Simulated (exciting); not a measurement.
# Electron–core-hole interaction in the O K spectrum of BaTiO3, part 2 of 3

Aim: the O K absorption edge of BaTiO3 with the electron–hole interaction treated explicitly, and what each term of the kernel does.

exciting sodium; X-ray absorption, core-level Bethe-Salpeter equation, exchange and statically screened direct term, Tamm-Dancoff, all-electron LAPW+lo PBEsol.

So far. Step 3 (A richer basis for the empty states): Against the first ground state the total energy moves by -8 meV an atom and the gap by 0.00 eV.

The database entry behind the starting cell differs from later determinations by our own check (c/a about 0.6 % short), so it need not match the best structure at ambient conditions.

## (4) Screening, kernels and BSE for O atom 5

The absorber has 1 Ti at 1.89 Å and 1 Ti at 2.13 Å (linear, site symmetry 4mm).

Input file input.xml:

```
<input>
  <title>BaTiO3</title>
  <structure speciespath="." autormt="false" epslat="1.0e-5">
    <crystal>
      <basevect>7.5585265519 0.0000000000 0.0000000000</basevect>
      <basevect>0.0000000000 7.5585265519 0.0000000000</basevect>
      <basevect>0.0000000000 0.0000000000 7.5929195674</basevect>
    </crystal>
    <species speciesfile="Ba.xml" rmt="2.212">
      <atom coord="0.0000000000 0.0000000000 0.0000000000"/>
    </species>
    <species speciesfile="Ti.xml" rmt="2.011">
      <atom coord="0.5000000000 0.5000000000 0.4900000000"/>
    </species>
    <species speciesfile="O.xml" rmt="1.458">
      <atom coord="0.0000000000 0.5000000000 0.5170000000"/>
      <atom coord="0.5000000000 0.0000000000 0.5170000000"/>
      <atom coord="0.5000000000 0.5000000000 0.0190000000"/>
    </species>
  </structure>
  <groundstate do="skip" xctype="GGA_PBE_SOL" ngridk="4 4 4" rgkmax="7" gmaxvr="14" nempty="8" swidth="0.001" maxscl="100" epsengy="1e-5"/>
  <xs xstype="BSE" ngridk="4 4 3" ngridq="4 4 3" vkloff="0.097 0.273 0.493" rgkmax="7" nempty="45" gqmax="3" lmaxapwwf="5" lmaxemat="2" broad="0.01654" tevout="true">
    <energywindow intv="18.083 19.700" points="439"/>
    <screening screentype="full" nempty="65"/>
    <BSE xas="true" xasspecies="3" xasatom="3" xasedge="K" bsetype="singlet" nstlxas="1 41"/>
    <qpointset>
      <qpoint>0 0 0</qpoint>
    </qpointset>
    <plan>
      <doonly task="xsgeneigvec"/>
      <doonly task="writepmatxs"/>
      <doonly task="scrgeneigvec"/>
      <doonly task="scrwritepmat"/>
      <doonly task="screen"/>
      <doonly task="scrcoulint"/>
      <doonly task="exccoulint"/>
    </plan>
  </xs>
</input>
```

Input file input.xml for the last start (plan only):

```
  <plan>
    <doonly task="bse"/>
  </plan>
```

Launch:

```
> OMP_NUM_THREADS=1 mpirun -n 4 exciting
> OMP_NUM_THREADS=4 exciting
```

Numbers of over 12 decimals in the logs are rounded to 6 here.

Output:

```text
| EXCITING SODIUM started for task xsgeneigvec ( 301)                          =
One-shot GS runs for BSE calculations
One-shot GS runs for k+qmt/2 grids
Info(xsgeneigvec): Generating eigenvectors for Q-point      1
Info(xsgeneigvec): Generation of eigenvectors finished
| EXCITING SODIUM started for task writepmatxs ( 320)                          =
Info(writepmatxs): Momentum matrix elements finished
| EXCITING SODIUM started for task scrgeneigvec ( 401)                         =
One-shot GS runs for BSE calculations
One-shot GS runs for k+qmt/2 grids
Info(xsgeneigvec): Generating eigenvectors for Q-point      1
Using screening GS parameters.
Info(xsgeneigvec): Generation of eigenvectors finished
| EXCITING SODIUM started for task scrwritepmat ( 420)                         =
Info(writepmatxs): Momentum matrix elements finished
Info(scrwritepmat): Momentum matrix elements for screening finished
| EXCITING SODIUM started for task screen ( 430)                               =
Info(screenlauncher): Calculating screening for unshifted q-grid.
Info(screenlauncher): Number of q points:      18
Info(screenlauncher): lowest (partially)  unoccupied state:     26
Info(screenlauncher): highest (partially) occupied state  :     25
Info(screenlauncher): number of occupied states considered:   25
Info(screenlauncher): number of unoccupied states considered:   66
Info(screenlauncher): Starting loop over q-points
Info(screenlauncher): Screening for unshifted q-grid finished
Info(screenlauncher): Screening finished
| EXCITING SODIUM started for task scrcoulint ( 440)                           =
Info(scrcoulintlauncher): Setting up screened Coulomb interaction matrix W.
Info(scrcoulintlauncher): Using momentum transfer vectors from list :   1 to  1
Info(scrcoulintlauncher): Calculating screened Coulomb interaction matrix W
Info(scrcoulintlauncher): Momentum transfer list index: iqmt=  1
Info(scrcoulintlauncher): Momentum transfer: vqmtl=   0.000   0.000   0.000
Info(scrcoulintlauncher): Calculating RR block of W
Info(scrcoulint): Inspecting occupations...
Info(setranges_modxs): Number of non-reduced k-points:       48
Info(setranges_modxs): Number of states considered:       71
Info(setranges_modxs): Number of (partially) occupied states:        2
Info(setranges_modxs): Highest (partially) occupied states:       25
Info(setranges_modxs): Number of (partially) unoccupied states:       46
Info(setranges_modxs): Lowest (partially) unoccupied states:       26
Info(scrcoulint): Selecting transitions...
Info(select_transitions): Inspecting transitions in the  band interval:
  lowest occupied state:   1
  highest occupied state:   2
  lowest unoccupied state:  26
  highest unoccupied state:  66
  Opening gap with a scissor of:      0.000/H      0.000/eV
Info(select_transitions): Number of participating transitions:    3936
Info(scrcoulint): Size of file SCCLI will be about     0.117830 GB
Info(scrcoulint): Using q-grid
Info(scrcoulint): Number of reduced q-points:     18
Info(scrcoulint): Number of non-reduced q-points:     48
Info(scrcoulint): Calculating W(G1,G2,qr) fourier coefficients
Info(scrcoulint): Calculating W matrix elements
Info(scrcoulintlauncher): Screened coulomb interaction finished for iqmt=   1
| EXCITING SODIUM started for task exccoulint ( 441)                           =
Info(exccoulintlauncher): Setting up exchange interaction matrix V.
Info(exccoulintlauncher): Using momentum transfer vectors from list :   1 to  1
Info(exccoulintlauncher):Calculating exchange interaction matrix V
Info(exccoulintlauncher): Momentum transfer list index: iqmt=  1
Info(exccoulintlauncher): Momentum transfer: vqmtl=   0.000   0.000   0.000
Info(exccoulintlauncher): Calculating RR block of V
Info(exccoulint): Inspecting occupations...
Info(setranges_modxs): Number of non-reduced k-points:       48
Info(setranges_modxs): Number of states considered:       71
Info(setranges_modxs): Number of (partially) occupied states:        2
Info(setranges_modxs): Highest (partially) occupied states:       25
Info(setranges_modxs): Number of (partially) unoccupied states:       46
Info(setranges_modxs): Lowest (partially) unoccupied states:       26
Info(exccoulint): Selecting transitions...
Info(select_transitions): Inspecting transitions in the  band interval:
  lowest occupied state:   1
  highest occupied state:   2
  lowest unoccupied state:  26
  highest unoccupied state:  66
  Opening gap with a scissor of:      0.000/H      0.000/eV
Info(select_transitions): Number of participating transitions:    3936
Info(exccoulint): Size of file EXCLI will be about     0.117830 GB
Info(exccoulint): Generating plane wave matrix elements for momentum transfer iqmt=   1
  Timing (in seconds)	   :     354.237
Info(exccoulint): Generating V matrix elements
Info(exccoulint): Zeroing Coulomb potential at G+qmt index:  1
Info(exccoulintlauncher): Exchange interaction finished for iqmt=   1
| EXCITING SODIUM started for task bse ( 445)                                  =
Info(bselauncher): Init time:    1.224000
Info(bselauncher): Setting up and diagonalizing BSE Hamiltonian.
Info(bselauncher): Using momentum transfer vectors from list :   1 to  1
Info(bselauncher): Distributing qmt-points over   1 processes.
Info(bselauncher): BSE type: singlet
Info(bselauncher): Momentum transfer list index: iqmt=  1
Info(bselauncher): Momentum transfer: vqmtl=   0.000   0.000   0.000
Info(bse): Inspecting occupations...
Info(setranges_modxs): Number of non-reduced k-points:       48
Info(setranges_modxs): Number of states considered:       71
Info(setranges_modxs): Number of (partially) occupied states:        2
Info(setranges_modxs): Highest (partially) occupied states:       25
Info(setranges_modxs): Number of (partially) unoccupied states:       46
Info(setranges_modxs): Lowest (partially) unoccupied states:       26
Info(select_transitions): Inspecting transitions in the  band interval:
  lowest occupied state:   1
  highest occupied state:   2
  lowest unoccupied state:  26
  highest unoccupied state:  66
  Opening gap with a scissor of:      0.000/H      0.000/eV
Info(select_transitions): Number of participating transitions:    3936
Info(bse): Selecting transitions...
Info(bse):bsegap (eV):   504.196983
Info(bse): Assembling BSE matrix
  RR/RA blocks of global BSE-Hamiltonian:
  Size of the Hamiltonian:    3936
  Number of k-points:      48
  Distributing matrix to   1 processes
  Local matrix shape   3936 x  3936
Info(bse): max local RAM needed for BSE matrices ~     0.230850 GB
Info(setup_bse_block): Setting up RR part of hamiltonian
Info(setup_bse_block): Singlet spin state
Info(bse): Diagonalizing RR Hamiltonian (TDA)
Info(bse): Invoking Lapack routine ZHEEVR
      3936 eigen solutions found in the interval:
         i1=       1 i2=    3936
Info(bse): Writing excition energies and oscillator strengths to text file.
Info(makespectrum_dist): Making spectrum using formula for coupling with time reversed AR basis.
Info(makespectrum_dist): Using formalism for vanishing momentum transfer.
Info(writederived): Writing quantities derived from the macroscopic dielectric function.
Info(bselauncher): Spectrum finished for iqmt=  1
Info(bselauncher): All done for BSE type singlet
```

It took 20 min on 4 MPI ranks of Arm Neoverse V2, shared host.

Wall time by task: xsgeneigvec 18 s, writepmatxs 6.8 s, scrgeneigvec 16 s, scrwritepmat 5.2 s, screen 5.9 min, scrcoulint 7.2 min, exccoulint 6 min, bse 25 s.

The O K spectrum of O atom 5 (energy from the Kohn–Sham onset, core level to the lowest empty state found on the meshes used, 504.06 eV; the ground-state mesh sets it, and the shifted mesh has its lowest transition 0.14 eV above it; Im ε scaled to the maximum of the singlet run; cut below the end of the band set):

```
E (eV)  isotropic  ε ⊥ c  ε ∥ c
  -5.0       0.02   0.02   0.01
  -4.5       0.02   0.02   0.02
  -4.0       0.03   0.03   0.02
  -3.5       0.03   0.04   0.02
  -3.0       0.04   0.05   0.03
  -2.5       0.06   0.08   0.03
  -2.0       0.09   0.12   0.04
  -1.5       0.17   0.23   0.05
  -1.0       0.41   0.58   0.07
  -0.5       0.84   1.20   0.10
   0.0       0.60   0.82   0.17
   0.5       0.48   0.57   0.31
   1.0       0.51   0.46   0.60
   1.5       0.62   0.24   1.36
   2.0       0.55   0.16   1.33
   2.5       0.41   0.14   0.96
   3.0       0.36   0.17   0.73
   3.5       0.37   0.27   0.57
   4.0       0.51   0.46   0.59
   4.5       0.58   0.58   0.57
   5.0       0.65   0.68   0.58
   5.5       0.66   0.74   0.49
   6.0       0.67   0.82   0.37
   6.5       0.60   0.74   0.31
   7.0       0.45   0.56   0.22
   7.5       0.36   0.42   0.22
   8.0       0.32   0.33   0.29
   8.5       0.32   0.35   0.25
   9.0       0.31   0.37   0.19
   9.5       0.24   0.27   0.18
  10.0       0.24   0.26   0.20
  10.5       0.29   0.33   0.20
  11.0       0.29   0.32   0.22
  11.5       0.28   0.29   0.25
  12.0       0.31   0.26   0.42
  12.5       0.44   0.25   0.83
  13.0       0.52   0.26   1.05
  13.5       0.63   0.30   1.30
  14.0       0.44   0.33   0.66
  14.5       0.35   0.32   0.42
  15.0       0.32   0.32   0.32
  15.5       0.29   0.30   0.25
  16.0       0.25   0.26   0.21
  16.5       0.17   0.18   0.15
  17.0       0.14   0.15   0.12
  17.5       0.16   0.17   0.13
  18.0       0.20   0.22   0.15
  18.5       0.21   0.24   0.14
  19.0       0.18   0.23   0.10
  19.5       0.18   0.23   0.06
  20.0       0.20   0.28   0.05
  20.5       0.28   0.40   0.05
  21.0       0.21   0.29   0.06
  21.5       0.17   0.22   0.07
  22.0       0.17   0.20   0.11
  22.5       0.15   0.18   0.11
  23.0       0.13   0.15   0.11
  23.5       0.11   0.12   0.10
  24.0       0.10   0.10   0.08
  24.5       0.09   0.09   0.09
  25.0       0.10   0.09   0.12
  25.5       0.11   0.11   0.11
  26.0       0.10   0.11   0.07
  26.5       0.10   0.12   0.06
```

Maxima (height): -0.5 eV (0.84), 1.6 eV (0.64), 5.8 eV (0.68), 8.8 eV (0.33), 10.8 eV (0.30), 13.4 eV (0.65) and 20.5 eV (0.28); 1 lower ones aren't listed.

The Hamiltonian has 3936 rows. The lowest groups of eigenvalues and the brightest ones, on the scale above (the program counts from the shifted mesh's onset, 0.14 eV higher). Core spinors bring spin-forbidden partners, so dark means forbidden by spin or by symmetry, and the shifted mesh splits states that symmetry would keep together:

```
energy (eV)  states within 10 meV  relative strength
     -0.549                     2               dark
     -0.523                     2               1.00
     -0.439                     2               dark
     -0.263                     2             0.0011
     -0.173                     2             1.7e-4
      0.019                     3               0.10
      1.604                     5               0.38
      2.080                     1               0.22
      5.051                     4               0.14
     12.534                     2               0.17
     13.388                     3               0.40
     13.402                     2               0.13
```

## (5) Screening, kernels and BSE for O atom 3

The absorber has 2 Ti at 2.00 Å (linear, site symmetry 2mm). The screening of the first site is kept.

input.xml, as its differences from that of step 4:

```diff
@@ -22,5 +22,5 @@
   <xs xstype="BSE" ngridk="4 4 3" ngridq="4 4 3" vkloff="0.097 0.273 0.493" rgkmax="7" nempty="45" gqmax="3" lmaxapwwf="5" lmaxemat="2" broad="0.01654" tevout="true">
-    <energywindow intv="18.083 19.700" points="439"/>
+    <energywindow intv="18.080 19.697" points="439"/>
     <screening screentype="full" nempty="65"/>
-    <BSE xas="true" xasspecies="3" xasatom="3" xasedge="K" bsetype="singlet" nstlxas="1 41"/>
+    <BSE xas="true" xasspecies="3" xasatom="1" xasedge="K" bsetype="singlet" nstlxas="1 41"/>
     <qpointset>
@@ -29,7 +29,3 @@
     <plan>
-      <doonly task="xsgeneigvec"/>
       <doonly task="writepmatxs"/>
-      <doonly task="scrgeneigvec"/>
-      <doonly task="scrwritepmat"/>
-      <doonly task="screen"/>
       <doonly task="scrcoulint"/>
```

Input file input.xml for the last start (plan only):

```
  <plan>
    <doonly task="bse"/>
  </plan>
```

Output:

```text
| EXCITING SODIUM started for task writepmatxs ( 320)                          =
Info(writepmatxs): Momentum matrix elements finished
| EXCITING SODIUM started for task scrcoulint ( 440)                           =
Info(scrcoulintlauncher): Setting up screened Coulomb interaction matrix W.
Info(scrcoulintlauncher): Using momentum transfer vectors from list :   1 to  1
Info(scrcoulintlauncher): Calculating screened Coulomb interaction matrix W
Info(scrcoulintlauncher): Momentum transfer list index: iqmt=  1
[...]
Info(setup_bse_block): Setting up RR part of hamiltonian
Info(setup_bse_block): Singlet spin state
Info(bse): Diagonalizing RR Hamiltonian (TDA)
Info(bse): Invoking Lapack routine ZHEEVR
      3936 eigen solutions found in the interval:
         i1=       1 i2=    3936
Info(bse): Writing excition energies and oscillator strengths to text file.
Info(makespectrum_dist): Making spectrum using formula for coupling with time reversed AR basis.
Info(makespectrum_dist): Using formalism for vanishing momentum transfer.
Info(writederived): Writing quantities derived from the macroscopic dielectric function.
Info(bselauncher): Spectrum finished for iqmt=  1
Info(bselauncher): All done for BSE type singlet
```

It took 14 min on 4 MPI ranks.

The O K spectrum of O atom 3 (energy from the Kohn–Sham onset, core level to the lowest empty state found on the meshes used, 503.97 eV; the ground-state mesh sets it, and the shifted mesh has its lowest transition 0.14 eV above it; Im ε scaled to the maximum of the singlet run; cut below the end of the band set):

```
E (eV)  isotropic  ε ⊥ c  ε ∥ c
  -4.0       0.02   0.02   0.03
  -3.5       0.03   0.03   0.03
  -3.0       0.04   0.03   0.04
  -2.5       0.05   0.04   0.05
  -2.0       0.07   0.06   0.08
  -1.5       0.11   0.10   0.13
  -1.0       0.20   0.18   0.24
  -0.5       0.51   0.45   0.62
   0.0       1.00   0.82   1.35
   0.5       0.55   0.47   0.72
   1.0       0.37   0.34   0.43
   1.5       0.35   0.37   0.30
   2.0       0.52   0.67   0.21
   2.5       0.66   0.90   0.18
   3.0       0.46   0.57   0.23
   3.5       0.42   0.48   0.29
   4.0       0.48   0.53   0.39
   4.5       0.59   0.60   0.57
   5.0       0.66   0.62   0.74
   5.5       0.66   0.59   0.79
   6.0       0.66   0.56   0.86
   6.5       0.57   0.50   0.70
   7.0       0.41   0.39   0.44
   7.5       0.34   0.34   0.34
   8.0       0.32   0.31   0.32
   8.5       0.33   0.30   0.41
   9.0       0.32   0.28   0.41
   9.5       0.24   0.21   0.29
  10.0       0.25   0.22   0.32
  10.5       0.32   0.26   0.45
  11.0       0.30   0.29   0.30
  11.5       0.27   0.30   0.21
  12.0       0.32   0.38   0.20
  12.5       0.51   0.66   0.22
  13.0       0.49   0.62   0.24
  13.5       0.54   0.68   0.26
  14.0       0.44   0.47   0.38
  14.5       0.40   0.40   0.41
  15.0       0.38   0.38   0.36
  15.5       0.28   0.28   0.27
  16.0       0.24   0.25   0.24
  16.5       0.17   0.17   0.17
  17.0       0.14   0.14   0.13
  17.5       0.15   0.15   0.15
  18.0       0.18   0.17   0.21
  18.5       0.22   0.19   0.28
  19.0       0.20   0.16   0.28
  19.5       0.20   0.16   0.29
  20.0       0.21   0.18   0.27
  20.5       0.27   0.22   0.36
  21.0       0.22   0.18   0.30
  21.5       0.18   0.16   0.23
  22.0       0.18   0.17   0.19
  22.5       0.15   0.15   0.16
  23.0       0.13   0.11   0.18
  23.5       0.12   0.10   0.16
  24.0       0.10   0.09   0.11
  24.5       0.09   0.09   0.08
  25.0       0.09   0.09   0.07
  25.5       0.08   0.09   0.08
  26.0       0.08   0.07   0.10
  26.5       0.10   0.09   0.12
```

Maxima (height): -0.1 eV (1.00), 2.3 eV (0.69), 5.3 eV (0.67), 6.1 eV (0.66), 8.8 eV (0.35), 12.7 eV (0.55) and 13.5 eV (0.54); 3 lower ones aren't listed.

The Hamiltonian has 3936 rows. The lowest groups of eigenvalues and the brightest ones, on the scale above (the program counts from the shifted mesh's onset, 0.14 eV higher). Core spinors bring spin-forbidden partners, so dark means forbidden by spin or by symmetry, and the shifted mesh splits states that symmetry would keep together:

```
energy (eV)  states within 10 meV  relative strength
     -0.500                     2             0.0069
     -0.250                     2              0.060
     -0.221                     2              0.016
     -0.160                     2             1.6e-4
     -0.087                     1               dark
     -0.056                     1               1.00
      0.003                     1               0.99
      2.161                     1               0.31
      2.378                     2               0.47
      2.388                     3               0.23
     12.615                     1               0.65
     13.491                     1               0.59
```

## (6) Independent particles

input.xml, as its differences from that of step 5:

```diff
@@ -24,3 +24,3 @@
     <screening screentype="full" nempty="65"/>
-    <BSE xas="true" xasspecies="3" xasatom="1" xasedge="K" bsetype="singlet" nstlxas="1 41"/>
+    <BSE xas="true" xasspecies="3" xasatom="1" xasedge="K" bsetype="IP" nstlxas="1 41"/>
     <qpointset>
@@ -29,5 +29,3 @@
     <plan>
-      <doonly task="writepmatxs"/>
-      <doonly task="scrcoulint"/>
-      <doonly task="exccoulint"/>
+      <doonly task="bse"/>
     </plan>
```

Launch:

```
> OMP_NUM_THREADS=4 exciting
```

Output:

```text
| EXCITING SODIUM started for task bse ( 445)                                  =
Info(bselauncher): Init time:    1.225289
Info(bselauncher): Setting up and diagonalizing BSE Hamiltonian.
Info(bselauncher): Using momentum transfer vectors from list :   1 to  1
Info(bselauncher): Distributing qmt-points over   1 processes.
Info(bselauncher): BSE type: IP
Info(bselauncher): Momentum transfer list index: iqmt=  1
Info(bselauncher): Momentum transfer: vqmtl=   0.000   0.000   0.000
Info(bse): Inspecting occupations...
Info(setranges_modxs): Number of non-reduced k-points:       48
[...]
highest unoccupied state:  66
  Opening gap with a scissor of:      0.000/H      0.000/eV
Info(select_transitions): Number of participating transitions:    3936
Info(bse): Selecting transitions...
Info(bse):bsegap (eV):   504.112256
Info(bse): IP requested, nothing much to do
Info(bse): Writing excition energies and oscillator strengths to text file.
Info(makespectrum_dist): Making spectrum using formula for coupling with time reversed AR basis.
Info(makespectrum_dist): Using formalism for vanishing momentum transfer.
Info(writederived): Writing quantities derived from the macroscopic dielectric function.
Info(bselauncher): Spectrum finished for iqmt=  1
Info(bselauncher): All done for BSE type IP
```

It took 3 s on 4 threads.

Maxima (height): 1.8 eV (0.53), 6.0 eV (0.60), 7.2 eV (0.62), 9.7 eV (0.41) and 15.6 eV (0.67); 4 lower ones aren't listed. Against the singlet run the r.m.s. difference is 53 %. Moving the earlier curve by +1.7 eV leaves 28 %. The highest maximum lies at 15.6 eV (0.67), against -0.1 eV (1.00).

[end of part 2 of 3]

[Banner, clock and machine lines of the logs are left out without a mark of their own.]

[Logs are printed without paths, hosts, clocks, repeated set-up lines and the standing remarks that a program may print on its own settings, such as how far it seeks lower states.]

[Hosts, paths, dates, database ids (printed as entryN), source tags and the programs' standing remarks are cut or masked in the printed files.]
